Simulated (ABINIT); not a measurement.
# RbCaH3 (Pm-3m): a self-consistent loop beyond G0W0, cycle by cycle, part 3 of 4

How far does self-consistency move the gap of RbCaH3 (Pm-3m)?

ABINIT 10.8.3; LDA and many-body steps on it, plane waves. Known limits of the many-body steps: not at the basis limit; no spin-orbit coupling; coarse k mesh.

So far. Step 11 (QSGW, cycle 3): Against the cycle before, the gap moves by +0.158 eV.

## 14. QSGW, cycle 4

This step: QSGW on LDA, plane waves, norm-conserving pseudopotentials.

The input, run.abi:

```
acell 3*1.0 Angstrom
rprim 
  4.547000000000 0.000000000000 0.000000000000
  0.000000000000 4.547000000000 0.000000000000
  0.000000000000 0.000000000000 4.547000000000
ntypat 3
znucl 37 20 1
natom 5
typat 1 2 3 3 3
xred 
  0.000000000000 0.000000000000 0.000000000000
  0.500000000000 0.500000000000 0.500000000000
  0.000000000000 0.500000000000 0.500000000000
  0.500000000000 0.000000000000 0.500000000000
  0.500000000000 0.500000000000 0.000000000000
pp_dirpath "pseudos"
pseudos "Rb.upf, Ca.upf, H.upf"
ecut 31
ngkpt 2 2 2
nshiftk 1
shiftk 0 0 0
kptopt 1
chksymbreak 0
istwfk *1
occopt 1
irdwfk 1
optdriver 4
nband 49
gwcalctyp 28
ecutsigx 31
symsigma 0
nkptgw 4
kptgw 
  0.0000000000 0.0000000000 0.0000000000
  0.5000000000 0.0000000000 0.0000000000
  0.5000000000 0.5000000000 0.0000000000
  0.5000000000 0.5000000000 0.5000000000
bdgw 
  9 35
  9 35
  9 35
  9 35
ecuteps 3.2
irdscr 1
ppmodel 1
irdqps 1
rhoqpmix 0.3
indata_prefix "in"
outdata_prefix "out"
tmpdata_prefix "tmp"
```

Launch:

```sh
$ OMP_NUM_THREADS=1 mpirun -n 4 abinit run.abi > log
```

The log of the run:

```text
.Version 10.8.3 of ABINIT. v10.8.2 released Aug 2026.

 Symmetries : space group Pm -3 m (#221); Bravais cP (primitive cubic)
[... echo of the input left out ...]
== DATASET  1 ==================================================================
-   mpi_nproc: 4, omp_nthreads: 1 (-1 if OMP is not activated)

--- !DatasetInfo
iteration_state: {dtset: 1, }
dimensions: {natom: 5, nkpt: 4, mband: 49, nsppol: 1, nspinor: 1, nspden: 1, mpw: 5248, }
cutoff_energies: {ecut:  31.0, pawecutdg:  -1.0, }
[...]
.  kptgw no:  2; Maximum DeltaE = (  -0.052  -0.012) for band index: 23
.  kptgw no:  3; Maximum DeltaE = (  -0.035  -0.008) for band index: 22
.  kptgw no:  4; Maximum DeltaE = (   0.006   0.000) for band index: 25

== END DATASET(S) ==============================================================
================================================================================

 -outvars: echo values of variables after computation  --------
           etotal      0.0000000000E+00
            nband          49
             nkpt           4
          spgroup         221
 [... the other variables as echoed above ...]

 Calculation completed.
```

It took 15 s on 4 MPI ranks of Arm Neoverse V1, shared host; peak memory 1.3 GiB.

This step gave:

```yaml
quasiparticle_gap_on_the_mesh: 6.458 eV
gap_of_the_density_functional_on_the_mesh: 2.932 eV
k_of_the_valence_top: 0.5, 0, 0
k_of_the_conduction_bottom: 0.5, 0.5, 0
least_direct_quasiparticle_gap_on_the_computed_points: 6.624 eV
```

Against the cycle before, the gap moves by −0.010 eV.

## 15. Screening, 2×2×2 mesh, 49 bands, screening to 87.1 eV

This step: RPA screening on LDA, plane waves, norm-conserving pseudopotentials.

Edit run.abi of step 14 so:

```diff
@@ -26,23 +26,13 @@
 irdwfk 1
-optdriver 4
+optdriver 3
 nband 49
+ecuteps 3.2
+inclvkb 2
+awtr 1
+symchi 1
 gwcalctyp 28
-ecutsigx 31
-symsigma 0
-nkptgw 4
-kptgw 
-  0.0000000000 0.0000000000 0.0000000000
-  0.5000000000 0.0000000000 0.0000000000
-  0.5000000000 0.5000000000 0.0000000000
-  0.5000000000 0.5000000000 0.5000000000
-bdgw 
-  9 35
-  9 35
-  9 35
-  9 35
-ecuteps 3.2
-irdscr 1
-ppmodel 1
-irdqps 1
-rhoqpmix 0.3
+mbpt_sciss 4.041 eV
+nqptdm 1
+qptdm 
+  0 0 0
 indata_prefix "in"
```

The log of the run:

```text
.Version 10.8.3 of ABINIT. v10.8.2 released Aug 2026.

 Symmetries : space group Pm -3 m (#221); Bravais cP (primitive cubic)
[... echo of the input left out ...]
== DATASET  1 ==================================================================
-   mpi_nproc: 4, omp_nthreads: 1 (-1 if OMP is not activated)

--- !DatasetInfo
iteration_state: {dtset: 1, }
dimensions: {natom: 5, nkpt: 4, mband: 49, nsppol: 1, nspinor: 1, nspden: 1, mpw: 5248, }
cutoff_energies: {ecut:  31.0, pawecutdg:  -1.0, }
[...]
[... chi0 elements left out ...]
 For q-point:  0.000010 0.000020 0.000030
  dielectric constant =   2.6628
  dielectric constant without local fields =   2.8890

  Average fulfillment of the sum rule on Im[epsilon] for q-point    1 :     64.82  [%]
[... wings left out ...]
== END DATASET(S) ==============================================================
================================================================================

 -outvars: echo values of variables after computation  --------
           etotal      0.0000000000E+00
            nband          49
             nkpt           4
          spgroup         221
 [... the other variables as echoed above ...]

 Calculation completed.
```

Run time: 4.3 s. Hardware: 4 MPI ranks; peak memory 0.48 GiB; 17 s of CPU time.

Numbers from this step:

```
ε∞ with local fields, on this mesh, along the program's q direction : 2.663
the same without local fields                                       : 2.889
plasma frequency                                                    : 17.96 eV
plane waves in the screening matrix                                 : 171
```

This screening uses the functional's bands under a rigid shift, the mean opening of the cycle before.

## 16. Screening, 2×2×2 mesh, 49 bands, screening to 87.1 eV

This step: RPA screening on LDA from quasiparticle energies and orbitals, plane waves, norm-conserving pseudopotentials.

Edit run.abi of step 15 so:

```diff
@@ -32,7 +32,9 @@
 symchi 1
+irdqps 1
 gwcalctyp 28
-mbpt_sciss 4.041 eV
-nqptdm 1
+nqptdm 3
 qptdm 
-  0 0 0
+  0.5000000000 0.0000000000 0.0000000000
+  0.5000000000 0.5000000000 0.0000000000
+  0.5000000000 0.5000000000 0.5000000000
 indata_prefix "in"
```

The input, mrgscr.stdin:

```
2
merged
q0_SCR
out_SCR
1
```

Launch:

```sh
$ OMP_NUM_THREADS=1 mpirun -n 4 abinit run.abi > log; mrgscr < mrgscr.stdin
```

The log of the run:

```text
.Version 10.8.3 of ABINIT. v10.8.2 released Aug 2026.

 Symmetries : space group Pm -3 m (#221); Bravais cP (primitive cubic)
[... echo of the input left out ...]
== DATASET  1 ==================================================================
-   mpi_nproc: 4, omp_nthreads: 1 (-1 if OMP is not activated)

--- !DatasetInfo
iteration_state: {dtset: 1, }
dimensions: {natom: 5, nkpt: 4, mband: 49, nsppol: 1, nspinor: 1, nspden: 1, mpw: 5248, }
cutoff_energies: {ecut:  31.0, pawecutdg:  -1.0, }
[...]
q-point number  1        q = ( 0.500000, 0.000000, 0.000000) [r.l.u.]
--------------------------------------------------------------------------------
[... chi0 elements left out ...]
  Average fulfillment of the sum rule on Im[epsilon] for q-point    2 :     78.36  [%]

--------------------------------------------------------------------------------
  q-point number  2        q = ( 0.500000, 0.500000, 0.000000) [r.l.u.]
--------------------------------------------------------------------------------
[... chi0 elements left out ...]
  Average fulfillment of the sum rule on Im[epsilon] for q-point    3 :     74.00  [%]

 [... 1 further q-points ...]
```

Run time: 3.8 s. Hardware: 4 MPI ranks; peak memory 0.41 GiB.

This step gave:

```
plasma frequency                    : 17.96 eV
plane waves in the screening matrix : 171
```

This screening reads the quasiparticle levels of the cycle before.

## 17. QSGW, cycle 5

This step: QSGW on LDA, plane waves, norm-conserving pseudopotentials.

Edit run.abi of step 16 so:

```diff
@@ -26,12 +26,10 @@
 irdwfk 1
-optdriver 3
+optdriver 4
 nband 49
-ecuteps 3.2
-inclvkb 2
-awtr 1
-symchi 1
-irdqps 1
 gwcalctyp 28
-nqptdm 3
-qptdm 
+ecutsigx 31
+symsigma 0
+nkptgw 4
+kptgw 
+  0.0000000000 0.0000000000 0.0000000000
   0.5000000000 0.0000000000 0.0000000000
@@ -39,2 +37,12 @@
   0.5000000000 0.5000000000 0.5000000000
+bdgw 
+  9 35
+  9 35
+  9 35
+  9 35
+ecuteps 3.2
+irdscr 1
+ppmodel 1
+irdqps 1
+rhoqpmix 0.3
 indata_prefix "in"
```

Launch:

```sh
$ OMP_NUM_THREADS=1 mpirun -n 4 abinit run.abi > log
```

The log of the run:

```text
.Version 10.8.3 of ABINIT. v10.8.2 released Aug 2026.

 Symmetries : space group Pm -3 m (#221); Bravais cP (primitive cubic)
[... echo of the input left out ...]
== DATASET  1 ==================================================================
-   mpi_nproc: 4, omp_nthreads: 1 (-1 if OMP is not activated)

--- !DatasetInfo
iteration_state: {dtset: 1, }
dimensions: {natom: 5, nkpt: 4, mband: 49, nsppol: 1, nspinor: 1, nspden: 1, mpw: 5248, }
cutoff_energies: {ecut:  31.0, pawecutdg:  -1.0, }
[...]
.  kptgw no:  2; Maximum DeltaE = (  -0.029   0.003) for band index: 24
.  kptgw no:  3; Maximum DeltaE = (  -0.033  -0.017) for band index: 24
.  kptgw no:  4; Maximum DeltaE = (  -0.011   0.000) for band index: 14

== END DATASET(S) ==============================================================
================================================================================

 -outvars: echo values of variables after computation  --------
           etotal      0.0000000000E+00
            nband          49
             nkpt           4
          spgroup         221
 [... the other variables as echoed above ...]

 Calculation completed.
```

Elapsed: 16 s, on 4 MPI ranks; peak memory 1.3 GiB; 64 s of CPU time.

Numbers from this step:

```
quasiparticle gap on the mesh                         : 6.399 eV
gap of the density functional on the mesh             : 2.932 eV
k of the valence top                                  : 0.5, 0, 0
k of the conduction bottom                            : 0.5, 0.5, 0
least direct quasiparticle gap on the computed points : 6.57 eV
```

Against the cycle before, the gap moves by −0.059 eV.

## 18. Screening, 2×2×2 mesh, 49 bands, screening to 87.1 eV

This step: RPA screening on LDA, plane waves, norm-conserving pseudopotentials.

Edit run.abi of step 17 so:

```diff
@@ -26,23 +26,13 @@
 irdwfk 1
-optdriver 4
+optdriver 3
 nband 49
+ecuteps 3.2
+inclvkb 2
+awtr 1
+symchi 1
 gwcalctyp 28
-ecutsigx 31
-symsigma 0
-nkptgw 4
-kptgw 
-  0.0000000000 0.0000000000 0.0000000000
-  0.5000000000 0.0000000000 0.0000000000
-  0.5000000000 0.5000000000 0.0000000000
-  0.5000000000 0.5000000000 0.5000000000
-bdgw 
-  9 35
-  9 35
-  9 35
-  9 35
-ecuteps 3.2
-irdscr 1
-ppmodel 1
-irdqps 1
-rhoqpmix 0.3
+mbpt_sciss 3.987 eV
+nqptdm 1
+qptdm 
+  0 0 0
 indata_prefix "in"
```

The log of the run:

```text
.Version 10.8.3 of ABINIT. v10.8.2 released Aug 2026.

 Symmetries : space group Pm -3 m (#221); Bravais cP (primitive cubic)
[... echo of the input left out ...]
== DATASET  1 ==================================================================
-   mpi_nproc: 4, omp_nthreads: 1 (-1 if OMP is not activated)

--- !DatasetInfo
iteration_state: {dtset: 1, }
dimensions: {natom: 5, nkpt: 4, mband: 49, nsppol: 1, nspinor: 1, nspden: 1, mpw: 5248, }
cutoff_energies: {ecut:  31.0, pawecutdg:  -1.0, }
[...]
[... chi0 elements left out ...]
 For q-point:  0.000010 0.000020 0.000030
  dielectric constant =   2.6711
  dielectric constant without local fields =   2.8990

  Average fulfillment of the sum rule on Im[epsilon] for q-point    1 :     64.68  [%]
[... wings left out ...]
== END DATASET(S) ==============================================================
================================================================================

 -outvars: echo values of variables after computation  --------
           etotal      0.0000000000E+00
            nband          49
             nkpt           4
          spgroup         221
 [... the other variables as echoed above ...]

 Calculation completed.
```

Run time: 4.4 s. Hardware: 4 MPI ranks; peak memory 0.48 GiB; 17 s of CPU time.

This step gave:

| Quantity | Value |
| --- | --- |
| ε∞ with local fields, on this mesh, along the program's q direction | 2.671 |
| the same without local fields | 2.899 |
| plasma frequency | 17.96 eV |
| plane waves in the screening matrix | 171 |

This screening uses the functional's bands under a rigid shift, the mean opening of the cycle before.

## 19. Screening, 2×2×2 mesh, 49 bands, screening to 87.1 eV

This step: RPA screening on LDA from quasiparticle energies and orbitals, plane waves, norm-conserving pseudopotentials.

Edit run.abi of step 18 so:

```diff
@@ -32,7 +32,9 @@
 symchi 1
+irdqps 1
 gwcalctyp 28
-mbpt_sciss 3.987 eV
-nqptdm 1
+nqptdm 3
 qptdm 
-  0 0 0
+  0.5000000000 0.0000000000 0.0000000000
+  0.5000000000 0.5000000000 0.0000000000
+  0.5000000000 0.5000000000 0.5000000000
 indata_prefix "in"
```

mrgscr.stdin is that of step 16.

Launch:

```sh
$ OMP_NUM_THREADS=1 mpirun -n 4 abinit run.abi > log; mrgscr < mrgscr.stdin
```

The log of the run:

```text
.Version 10.8.3 of ABINIT. v10.8.2 released Aug 2026.

 Symmetries : space group Pm -3 m (#221); Bravais cP (primitive cubic)
[... echo of the input left out ...]
== DATASET  1 ==================================================================
-   mpi_nproc: 4, omp_nthreads: 1 (-1 if OMP is not activated)

--- !DatasetInfo
iteration_state: {dtset: 1, }
dimensions: {natom: 5, nkpt: 4, mband: 49, nsppol: 1, nspinor: 1, nspden: 1, mpw: 5248, }
cutoff_energies: {ecut:  31.0, pawecutdg:  -1.0, }
[...]
q-point number  1        q = ( 0.500000, 0.000000, 0.000000) [r.l.u.]
--------------------------------------------------------------------------------
[... chi0 elements left out ...]
  Average fulfillment of the sum rule on Im[epsilon] for q-point    2 :     78.34  [%]

--------------------------------------------------------------------------------
  q-point number  2        q = ( 0.500000, 0.500000, 0.000000) [r.l.u.]
--------------------------------------------------------------------------------
[... chi0 elements left out ...]
  Average fulfillment of the sum rule on Im[epsilon] for q-point    3 :     73.98  [%]

 [... 1 further q-points ...]
```

Elapsed: 4.3 s, on 4 MPI ranks; peak memory 0.44 GiB; 17 s of CPU time.

Numbers from this step:

| Item | Value |
| --- | --- |
| plasma frequency | 17.96 eV |
| plane waves in the screening matrix | 171 |

This screening reads the quasiparticle levels of the cycle before.

## 20. QSGW, cycle 6

This step: QSGW on LDA, plane waves, norm-conserving pseudopotentials.

Edit run.abi of step 19 so:

```diff
@@ -26,12 +26,10 @@
 irdwfk 1
-optdriver 3
+optdriver 4
 nband 49
-ecuteps 3.2
-inclvkb 2
-awtr 1
-symchi 1
-irdqps 1
 gwcalctyp 28
-nqptdm 3
-qptdm 
+ecutsigx 31
+symsigma 0
+nkptgw 4
+kptgw 
+  0.0000000000 0.0000000000 0.0000000000
   0.5000000000 0.0000000000 0.0000000000
@@ -39,2 +37,12 @@
   0.5000000000 0.5000000000 0.5000000000
+bdgw 
+  9 35
+  9 35
+  9 35
+  9 35
+ecuteps 3.2
+irdscr 1
+ppmodel 1
+irdqps 1
+rhoqpmix 0.3
 indata_prefix "in"
```

Launch:

```sh
$ OMP_NUM_THREADS=1 mpirun -n 4 abinit run.abi > log
```

The log of the run:

```text
.Version 10.8.3 of ABINIT. v10.8.2 released Aug 2026.

 Symmetries : space group Pm -3 m (#221); Bravais cP (primitive cubic)
[... echo of the input left out ...]
== DATASET  1 ==================================================================
-   mpi_nproc: 4, omp_nthreads: 1 (-1 if OMP is not activated)

--- !DatasetInfo
iteration_state: {dtset: 1, }
dimensions: {natom: 5, nkpt: 4, mband: 49, nsppol: 1, nspinor: 1, nspden: 1, mpw: 5248, }
cutoff_energies: {ecut:  31.0, pawecutdg:  -1.0, }
[...]
.  kptgw no:  2; Maximum DeltaE = (  -0.033   0.001) for band index: 24
.  kptgw no:  3; Maximum DeltaE = (  -0.026  -0.003) for band index: 19
.  kptgw no:  4; Maximum DeltaE = (  -0.039  -0.001) for band index: 16

== END DATASET(S) ==============================================================
================================================================================

 -outvars: echo values of variables after computation  --------
           etotal      0.0000000000E+00
            nband          49
             nkpt           4
          spgroup         221
 [... the other variables as echoed above ...]

 Calculation completed.
```

The job ended after 17 s (4 MPI ranks; peak memory 1.3 GiB).

This step gave:

* quasiparticle gap on the mesh: 6.345 eV
* gap of the density functional on the mesh: 2.932 eV
* k of the valence top: 0.5, 0, 0
* k of the conduction bottom: 0.5, 0.5, 0
* least direct quasiparticle gap on the computed points: 6.52 eV

Against the cycle before, the gap moves by −0.054 eV.

## 21. Screening, 2×2×2 mesh, 49 bands, screening to 87.1 eV

This step: RPA screening on LDA, plane waves, norm-conserving pseudopotentials.

Edit run.abi of step 20 so:

```diff
@@ -26,23 +26,13 @@
 irdwfk 1
-optdriver 4
+optdriver 3
 nband 49
+ecuteps 3.2
+inclvkb 2
+awtr 1
+symchi 1
 gwcalctyp 28
-ecutsigx 31
-symsigma 0
-nkptgw 4
-kptgw 
-  0.0000000000 0.0000000000 0.0000000000
-  0.5000000000 0.0000000000 0.0000000000
-  0.5000000000 0.5000000000 0.0000000000
-  0.5000000000 0.5000000000 0.5000000000
-bdgw 
-  9 35
-  9 35
-  9 35
-  9 35
-ecuteps 3.2
-irdscr 1
-ppmodel 1
-irdqps 1
-rhoqpmix 0.3
+mbpt_sciss 3.936 eV
+nqptdm 1
+qptdm 
+  0 0 0
 indata_prefix "in"
```

The log of the run:

```text
.Version 10.8.3 of ABINIT. v10.8.2 released Aug 2026.

 Symmetries : space group Pm -3 m (#221); Bravais cP (primitive cubic)
[... echo of the input left out ...]
== DATASET  1 ==================================================================
-   mpi_nproc: 4, omp_nthreads: 1 (-1 if OMP is not activated)

--- !DatasetInfo
iteration_state: {dtset: 1, }
dimensions: {natom: 5, nkpt: 4, mband: 49, nsppol: 1, nspinor: 1, nspden: 1, mpw: 5248, }
cutoff_energies: {ecut:  31.0, pawecutdg:  -1.0, }
[...]
[... chi0 elements left out ...]
 For q-point:  0.000010 0.000020 0.000030
  dielectric constant =   2.6791
  dielectric constant without local fields =   2.9085

  Average fulfillment of the sum rule on Im[epsilon] for q-point    1 :     64.55  [%]
[... wings left out ...]
== END DATASET(S) ==============================================================
================================================================================

 -outvars: echo values of variables after computation  --------
           etotal      0.0000000000E+00
            nband          49
             nkpt           4
          spgroup         221
 [... the other variables as echoed above ...]

 Calculation completed.
```

The job ended after 4.5 s (4 MPI ranks; peak memory 0.48 GiB; 17 s of CPU time).

Numbers from this step:

```
ε∞ with local fields, on this mesh, along the program's q direction : 2.679
the same without local fields                                       : 2.909
plasma frequency                                                    : 17.96 eV
plane waves in the screening matrix                                 : 171
```

This screening uses the functional's bands under a rigid shift, the mean opening of the cycle before.

## 22. Screening, 2×2×2 mesh, 49 bands, screening to 87.1 eV

This step: RPA screening on LDA from quasiparticle energies and orbitals, plane waves, norm-conserving pseudopotentials.

Edit run.abi of step 21 so:

```diff
@@ -32,7 +32,9 @@
 symchi 1
+irdqps 1
 gwcalctyp 28
-mbpt_sciss 3.936 eV
-nqptdm 1
+nqptdm 3
 qptdm 
-  0 0 0
+  0.5000000000 0.0000000000 0.0000000000
+  0.5000000000 0.5000000000 0.0000000000
+  0.5000000000 0.5000000000 0.5000000000
 indata_prefix "in"
```

mrgscr.stdin is that of step 19.

Launch:

```sh
$ OMP_NUM_THREADS=1 mpirun -n 4 abinit run.abi > log; mrgscr < mrgscr.stdin
```

The log of the run:

```text
.Version 10.8.3 of ABINIT. v10.8.2 released Aug 2026.

 Symmetries : space group Pm -3 m (#221); Bravais cP (primitive cubic)
[... echo of the input left out ...]
== DATASET  1 ==================================================================
-   mpi_nproc: 4, omp_nthreads: 1 (-1 if OMP is not activated)

--- !DatasetInfo
iteration_state: {dtset: 1, }
dimensions: {natom: 5, nkpt: 4, mband: 49, nsppol: 1, nspinor: 1, nspden: 1, mpw: 5248, }
cutoff_energies: {ecut:  31.0, pawecutdg:  -1.0, }
[...]
q-point number  1        q = ( 0.500000, 0.000000, 0.000000) [r.l.u.]
--------------------------------------------------------------------------------
[... chi0 elements left out ...]
  Average fulfillment of the sum rule on Im[epsilon] for q-point    2 :     78.30  [%]

--------------------------------------------------------------------------------
  q-point number  2        q = ( 0.500000, 0.500000, 0.000000) [r.l.u.]
--------------------------------------------------------------------------------
[... chi0 elements left out ...]
  Average fulfillment of the sum rule on Im[epsilon] for q-point    3 :     73.94  [%]

 [... 1 further q-points ...]
```

Run time: 3.9 s. Hardware: 4 MPI ranks; peak memory 0.4 GiB.

Numbers from this step:

| Item | Value |
| --- | --- |
| plasma frequency | 17.96 eV |
| plane waves in the screening matrix | 171 |

This screening reads the quasiparticle levels of the cycle before.

(Continued in part 4 of 4.)

[Paths, hosts, dates, memory and timing lines, banners, echoed tables and standing remarks are left out of the program output.]

[Logs are printed without paths, hosts, clocks, repeated set-up lines and the standing remarks that a program may print on its own settings, such as how far it seeks lower states.]

[Runs of the session that timed out or met a known fault of the program may be left out.]

[Hosts, paths, dates, database ids (printed as entryN), source tags and the programs' standing remarks are cut or masked in the printed files.]

[G0W0 gaps are taken among the corrected bands and points alone; a level outside them can change the order at an edge.]

[Where the unnamed code stands beside ABINIT at settings called matched, ABINIT's density can come from a denser mesh and the files from another edition; pairs whose starting gaps differed by over 0.03 eV were left out, so agreement reads better than it is.]
